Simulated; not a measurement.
## Preparing Li3VO4 (Pmn2_1) as a host crystal

Aim: the runs on the perfect crystal Li3VO4 (Pmn2_1) that a defect calculation needs first.

Calculated with an electronic-structure code; plane-wave PAW DFT, LDA; single point of the host's primitive cell on a dense mesh, in the first sound run; inputs show where later runs differ.

### 1. Set-up

The structure is orthorhombic, space group Pmn2_1 (No. 31). Conventional cell: a = 6.188 Å, b = 5.328 Å, c = 4.815 Å, α = 90.00°, β = 90.00°, γ = 90.00°. Nearest to Li lie 4 O at 1.90 to 1.93 Å. Nearest to Li lie 4 O at 1.93 to 1.94 Å. Nearest to V lie 4 O at 1.70 to 1.71 Å. O has 1 V at 1.71 Å and 3 Li at 1.91 to 1.93 Å nearest. Nearest to O lie 1 V at 1.70 Å and 3 Li at 1.90 to 1.93 Å. Nearest to O lie 1 V at 1.70 Å and 3 Li at 1.92 to 1.94 Å. Farther neighbours and most contacts between anions are not listed.

### 2. Primitive cell on a dense mesh

A dense mesh gives the host's converged energy, against which the supercell's sampling is tested.

The input, dense/input.yaml:

```yaml
crystal:
  lattice:
    - [6.1884963874, 0.0, 0.0]
    - [0.0, 5.3281040998, 0.0]
    - [0.0, 0.0, 4.8145778224]
  atoms:
    - { symbol: Li, position: [0.2474250016, 0.6671768595, 0.0108647606] }
    - { symbol: Li, position: [0.2525749984, 0.3328231405, 0.5108647606] }
    - { symbol: Li, position: [0.7474250016, 0.3328231405, 0.5108647606] }
    - { symbol: Li, position: [0.7525749984, 0.6671768595, 0.0108647606] }
    - { symbol: Li, position: [0.5, 0.1693585223, 0.0112903797] }
    - { symbol: Li, position: [0.0, 0.8306414777, 0.5112903797] }
    - { symbol: V, position: [0.0, 0.1689326888, 0.0014975619] }
    - { symbol: V, position: [0.5, 0.8310673112, 0.5014975619] }
    - { symbol: O, position: [0.2270664972, 0.3207498863, 0.1112662774] }
    - { symbol: O, position: [0.0, 0.1712201206, 0.6487197532] }
    - { symbol: O, position: [0.7729335028, 0.3207498863, 0.1112662774] }
    - { symbol: O, position: [0.2729335028, 0.6792501137, 0.6112662774] }
    - { symbol: O, position: [0.7270664972, 0.6792501137, 0.6112662774] }
    - { symbol: O, position: [0.5, 0.1352885852, 0.6100262291] }
    - { symbol: O, position: [0.0, 0.8647114148, 0.1100262291] }
    - { symbol: O, position: [0.5, 0.8287798794, 0.1487197532] }
basis:
  ecutwfc: 420
  xc_grid: 2
hamiltonian:
  xc: lda
kpoints:
  mp_grid: { grid: [5, 5, 6] }
scf:
  occupations: { method: fermi_dirac, width: 0.01 }
  max_iter: 80
```

Run with:

```
$ dft run input.yaml --threads 4 --pin off --max-ram 7536MiB --backend cpu --events-out ev --progress --plain --runs-dir out
```

Numbers of over 12 decimals in the logs are rounded to 6 here.

Output:

```text
Engine: dft, x86_64-unknown-linux-gnu
Pseudopotentials: kind: paw
Pseudopotential: Li, paw, valence charge 3, recommended cutoff 420 eV (normal), Li.paw
Pseudopotential: V, paw, valence charge 13, recommended cutoff 420 eV (normal), V.paw
Pseudopotential: O, paw, valence charge 6, recommended cutoff 420 eV (normal), O.paw
Functional definition: SPW92
  exchange = slater_x
  correlation = pw_c
Crystal: 16 atoms, lattice volume = 158.751 Å³
Basis set: ecut = 420 eV, 3069 PW (Γ), exchange–correlation on 90×72×72 points (8 copies of the dense FFT grid, shifted against one another)
Bands: 62, of which v1, the nominal top of the filled ones, is band 46 counted from 1 (45 counted from 0)
Symmetry: 4 space group operations
Space group: Pmn21 (ITA 31), of the structure as read, at distance tolerance 5.4e-5 Å
k-points: 36 of 150 (time reversal used)
Non-local potential: Li, projectors of the file, l = 0: 3, l = 1: 2, l = 2: 1
Non-local potential: V, projectors of the file, l = 0: 3, l = 1: 2, l = 2: 3, l = 3: 1
Non-local potential: O, projectors of the file, l = 0: 2, l = 1: 2, l = 2: 1
PAW form: soft (Blöchl's): semilocal exchange-correlation on the pseudo side does not see the compensation charge
PAW frozen core: V, regenerated for the run's functional, and the local potential with it (the file was generated under x = pbe(κ = 0.804, μ = 0.219515), c = pbe(β = 0.066725))
PAW frozen core: O, regenerated for the run's functional, and the local potential with it (the file was generated under x = pbe(κ = 0.804, μ = 0.219515), c = pbe(β = 0.066725))
PAW one-centre angular grid: Li, 110 points (default); XC on 64 Gauss nodes
PAW one-centre angular grid: V, 590 points (default); XC on 64 Gauss nodes
PAW one-centre angular grid: O, 110 points (default); XC on 64 Gauss nodes
Initial density: superposition of atomic densities (neutral atoms: chi_scale 0, normalization atom), corrected by the library's trained network
Initial wavefunctions: pseudopotential atomic-orbital guess
Functional: x = slater, c = lda
SCF iter   1: F=—  HF=-11391.602482 eV  |F-HF|=—  |Δ(HF+E_count)|=         —  Δρ=1.62e-2  dr2=3.66e-1  ethr=1.77e-3  ⟨swp⟩=6.1  Hψ=7855  notcnv=0  defer=81
preconditioner: auto → Resta (q_TF=auto, 2.491 Å⁻¹)  ε∞=4.9  [insulator: Δε(μ)=4.015 eV  Ē_g=11.864 eV  σ=0.010 eV  W_gap=1.00  n_scr=38 (ndim 8)  ℏωp=23.6 eV  f_vac=0.034  D(μ)=0.00/eV (n_scr^D=0)  ε∞_Penn≈4.9]
SCF iter   2: F=—  HF=-11391.518951 eV  |F-HF|=—  |Δ(HF+E_count)|=   8.35e-2  Δρ=1.11e-2  dr2=1.98e-1  ethr=3.98e-4  ⟨swp⟩=2.6  Hψ=3878  notcnv=0  defer=432
SCF iter   3: F=—  HF=-11391.493233 eV  |F-HF|=—  |Δ(HF+E_count)|=   2.57e-2  Δρ=5.02e-3  dr2=4.38e-2  ethr=2.16e-4  ⟨swp⟩=2.0  Hψ=2808  notcnv=0  defer=180
automatic band count: iteration 3 solves 55 bands in place of 62: the levels show a gap, and the empty bands left out lie too high to hold charge; the band table lists the bands solved (type scf.n_extra_bands for more)
SCF iter   4: F=—  HF=-11391.485893 eV  |F-HF|=—  |Δ(HF+E_count)|=   7.34e-3  Δρ=2.23e-3  dr2=8.53e-3  ethr=4.76e-5  ⟨swp⟩=2.1  Hψ=2667  notcnv=0  defer=180
SCF iter   5: F=—  HF=-11391.483973 eV  |F-HF|=—  |Δ(HF+E_count)|=   1.92e-3  Δρ=6.89e-4  dr2=8.06e-4  ethr=9.28e-6  ⟨swp⟩=2.0  Hψ=2757  notcnv=0  defer=180
SCF iter   6: F=—  HF=-11391.483858 eV  |F-HF|=—  |Δ(HF+E_count)|=   1.14e-4  Δρ=2.51e-4  dr2=9.33e-5  ethr=8.76e-7  ⟨swp⟩=2.0  Hψ=2986  notcnv=0  defer=180
SCF iter   7: F=—  HF=-11391.483848 eV  |F-HF|=—  |Δ(HF+E_count)|=   1.06e-5  Δρ=4.23e-5  dr2=2.33e-6  ethr=1.01e-7  ⟨swp⟩=2.0  Hψ=2647  notcnv=0  defer=180
SCF iter   8: F=—  HF=-11391.483849 eV  |F-HF|=—  |Δ(HF+E_count)|=   1.60e-6  Δρ=9.71e-6  dr2=1.90e-7  ethr=2.54e-9  ⟨swp⟩=2.7  Hψ=3230  notcnv=0  defer=180
SCF iter   9: F=-11391.483850 eV  HF=-11391.483850 eV  |F-HF|=4.52e-8  |Δ(HF+E_count)|=   1.02e-7  Δρ=5.63e-6  dr2=6.04e-8  ethr=1.73e-10  ⟨swp⟩=2.0  Hψ=3780  notcnv=0
SCF 1 converged in 9 iterations: F = -11391.483850 eV  dr2 = 6.04e-8
  greatest PAW one-centre occupation: 1.000 electrons in one spin orbital (limit 2), on the Li atom at site 3 (counted from 0), in its partial waves of l = 0
SCF converged after 9 iterations
Free energy (F): -11391.483850 eV
Harris-Foulkes:  -11391.483850 eV  (|F-HF|=4.52e-8)
Internal energy: -11391.483850 eV  (E = F + TS)
E sigma→0 (E₀):  -11391.483850 eV
Fermi energy:    5.331890 eV
--- Per-component energies (eV) ---
  E_band       = -1201.393200
  E_kinetic    = 2209.827419
  E_local      = -7072.885089  (includes V_loc(G=0)·N_el)
  E_nonlocal   = 111.088375
  E_hartree    = 2733.764591
  E_xc         = -906.254320
  E_vxc        = -1163.791630  (∫ρ·V_xc dr)
  E_paw        = -3407.241501  (= ΣΔE_a)
  E_vpaw       = -753.193021  (= ΣTr[D̂ρ^β])
  E_aug_tail   = 0.020415  (compensation charges beyond the density's cutoff)
  E_ewald      = -5061.271411
  E_core_change = 1.467671  (= ΣΔE_core)
  E_smearing   = -0.000000  (= −TS)
  E_closure    = 0.000000  (closes the sum)
  Σ components = -11391.483850   (vs F -11391.483850, Δ=0.00e0)
```

Wall time 11 s (4 threads of Intel Xeon Platinum 8259CL at 2.50GHz (Skylake/Cascade Lake), shared host); peak memory 0.78 GiB.

### 3. Self-consistent run

This step: plane-wave PAW DFT, LDA; single point of the defect-free supercell, a test of its k-points.

System of this step: Li3VO4 (Pmn2_1). The cell holds 64 atoms: 24 Li, 8 V and 32 O. Cell: a = 9.480 Å, b = 9.480 Å, c = 9.480 Å, α = 98.5°, β = 111.6°, γ = 119.0°.

The input, pristine.sampling/input.yaml:

```yaml
crystal:
  lattice:
    - [-6.1884963874, 5.3281040998, 4.8145778224]
    - [6.1884963874, -5.3281040998, 4.8145778224]
    - [6.1884963874, 5.3281040998, -4.8145778224]
  atoms:
    - { symbol: Li, position: [0.3390208101, 0.1291448811, 0.4573009306] }
    - { symbol: Li, position: [0.3390208101, 0.6291448811, 0.9573009306] }
    - { symbol: Li, position: [0.8390208101, 0.1291448811, 0.9573009306] }
    - { symbol: Li, position: [0.8390208101, 0.6291448811, 0.4573009306] }
    - { symbol: Li, position: [0.4218439505, 0.3817198795, 0.2926990694] }
    - { symbol: Li, position: [0.4218439505, 0.8817198795, 0.7926990694] }
    - { symbol: Li, position: [0.9218439505, 0.3817198795, 0.7926990694] }
    - { symbol: Li, position: [0.9218439505, 0.8817198795, 0.2926990694] }
    - { symbol: Li, position: [0.4218439505, 0.1291448811, 0.040124071] }
    - { symbol: Li, position: [0.4218439505, 0.6291448811, 0.540124071] }
    - { symbol: Li, position: [0.9218439505, 0.1291448811, 0.540124071] }
    - { symbol: Li, position: [0.9218439505, 0.6291448811, 0.040124071] }
    - { symbol: Li, position: [0.3390208101, 0.3817198795, 0.709875929] }
    - { symbol: Li, position: [0.3390208101, 0.8817198795, 0.209875929] }
    - { symbol: Li, position: [0.8390208101, 0.3817198795, 0.209875929] }
    - { symbol: Li, position: [0.8390208101, 0.8817198795, 0.709875929] }
    - { symbol: Li, position: [0.090324451, 0.2556451898, 0.3346792611] }
    - { symbol: Li, position: [0.090324451, 0.7556451898, 0.8346792611] }
    - { symbol: Li, position: [0.590324451, 0.2556451898, 0.8346792611] }
    - { symbol: Li, position: [0.590324451, 0.7556451898, 0.3346792611] }
    - { symbol: Li, position: [0.1709659287, 0.2556451898, 0.9153207389] }
    - { symbol: Li, position: [0.1709659287, 0.7556451898, 0.4153207389] }
    - { symbol: Li, position: [0.6709659287, 0.2556451898, 0.4153207389] }
    - { symbol: Li, position: [0.6709659287, 0.7556451898, 0.9153207389] }
    - { symbol: V, position: [0.0852151253, 0.0007487809, 0.0844663444] }
    - { symbol: V, position: [0.0852151253, 0.5007487809, 0.5844663444] }
    - { symbol: V, position: [0.5852151253, 0.0007487809, 0.5844663444] }
    - { symbol: V, position: [0.5852151253, 0.5007487809, 0.0844663444] }
    - { symbol: V, position: [0.1662824365, 0.0007487809, 0.6655336556] }
    - { symbol: V, position: [0.1662824365, 0.5007487809, 0.1655336556] }
    - { symbol: V, position: [0.6662824365, 0.0007487809, 0.1655336556] }
    - { symbol: V, position: [0.6662824365, 0.5007487809, 0.6655336556] }
    - { symbol: O, position: [0.2160080819, 0.1691663873, 0.2739081917] }
    - { symbol: O, position: [0.2160080819, 0.6691663873, 0.7739081917] }
    - { symbol: O, position: [0.7160080819, 0.1691663873, 0.7739081917] }
    - { symbol: O, position: [0.7160080819, 0.6691663873, 0.2739081917] }
    - { symbol: O, position: [0.4099699369, 0.3243598766, 0.0856100603] }
    - { symbol: O, position: [0.4099699369, 0.8243598766, 0.5856100603] }
    - { symbol: O, position: [0.9099699369, 0.3243598766, 0.5856100603] }
    - { symbol: O, position: [0.9099699369, 0.8243598766, 0.0856100603] }
    - { symbol: O, position: [0.2160080819, 0.4420998901, 0.5468416946] }
    - { symbol: O, position: [0.2160080819, 0.9420998901, 0.0468416946] }
    - { symbol: O, position: [0.7160080819, 0.4420998901, 0.0468416946] }
    - { symbol: O, position: [0.7160080819, 0.9420998901, 0.5468416946] }
    - { symbol: O, position: [0.1452581956, 0.4420998901, 0.9760918083] }
    - { symbol: O, position: [0.1452581956, 0.9420998901, 0.4760918083] }
    - { symbol: O, position: [0.6452581956, 0.4420998901, 0.4760918083] }
    - { symbol: O, position: [0.6452581956, 0.9420998901, 0.9760918083] }
    - { symbol: O, position: [0.1452581956, 0.1691663873, 0.7031583054] }
    - { symbol: O, position: [0.1452581956, 0.6691663873, 0.2031583054] }
    - { symbol: O, position: [0.6452581956, 0.1691663873, 0.2031583054] }
    - { symbol: O, position: [0.6452581956, 0.6691663873, 0.7031583054] }
    - { symbol: O, position: [0.3726574072, 0.0550131146, 0.8176442926] }
    - { symbol: O, position: [0.3726574072, 0.5550131146, 0.3176442926] }
    - { symbol: O, position: [0.8726574072, 0.0550131146, 0.3176442926] }
    - { symbol: O, position: [0.8726574072, 0.5550131146, 0.8176442926] }
    - { symbol: O, position: [0.487368822, 0.0550131146, 0.4323557074] }
    - { symbol: O, position: [0.487368822, 0.5550131146, 0.9323557074] }
    - { symbol: O, position: [0.987368822, 0.0550131146, 0.9323557074] }
    - { symbol: O, position: [0.987368822, 0.5550131146, 0.4323557074] }
    - { symbol: O, position: [0.4887498163, 0.3243598766, 0.6643899397] }
    - { symbol: O, position: [0.4887498163, 0.8243598766, 0.1643899397] }
    - { symbol: O, position: [0.9887498163, 0.3243598766, 0.1643899397] }
    - { symbol: O, position: [0.9887498163, 0.8243598766, 0.6643899397] }
basis:
  ecutwfc: 420
  xc_grid: 2
hamiltonian:
  xc: lda
kpoints:
  mp_grid: { grid: [1, 1, 1] }
scf:
  occupations: { method: fermi_dirac, width: 0.01 }
  max_iter: 80
```

Output:

```text
[...]
Crystal: 64 atoms, lattice volume = 635.003 Å³
Basis set: ecut = 420 eV, 12421 PW (Γ), exchange–correlation on 128×128×128 points (8 copies of the dense FFT grid, shifted against one another)
Bands: 248, of which v1, the nominal top of the filled ones, is band 184 counted from 1 (183 counted from 0)
Symmetry: 16 space group operations
[...]
k-points: 1
[...]
SCF iter   1: F=—  HF=-45566.341140 eV  |F-HF|=—  |Δ(HF+E_count)|=         —  Δρ=1.61e-2  dr2=1.45e0  ethr=1.77e-3  ⟨swp⟩=6.0  Hψ=829  notcnv=0  defer=31
[...]
SCF iter   9: F=-45565.869993 eV  HF=-45565.869994 eV  |F-HF|=1.89e-7  |Δ(HF+E_count)|=   3.31e-7  Δρ=5.67e-6  dr2=2.47e-7  ethr=1.73e-10  ⟨swp⟩=2.0  Hψ=401  notcnv=0
SCF 1 converged in 9 iterations: F = -45565.869993 eV  dr2 = 2.47e-7
[...]
SCF converged after 9 iterations
Free energy (F): -45565.869993 eV
[...]
Internal energy: -45565.869993 eV  (E = F + TS)
E sigma→0 (E₀):  -45565.869993 eV
Fermi energy:    5.321872 eV
[...]
```

Run time: 2.9 s. Hardware: 4 threads; peak memory 0.92 GiB; 9.5 s of CPU time.

This step gave:

- energy over dense mesh: 0.001022 eV/atom

(Continued in part 2 of 3.)

[Logs are printed without paths, hosts, clocks, repeated set-up lines and the standing remarks that a program may print on its own settings, such as how far it seeks lower states.]

[Hosts, paths, dates, database ids (printed as entryN), source tags and the programs' standing remarks are cut or masked in the printed files.]

[Runs of the host that timed out are not shown.]

[For some hosts the program warned that the k-mesh of the response run may be too coarse for force constants and the static dielectric constant; such warnings are not always shown.]
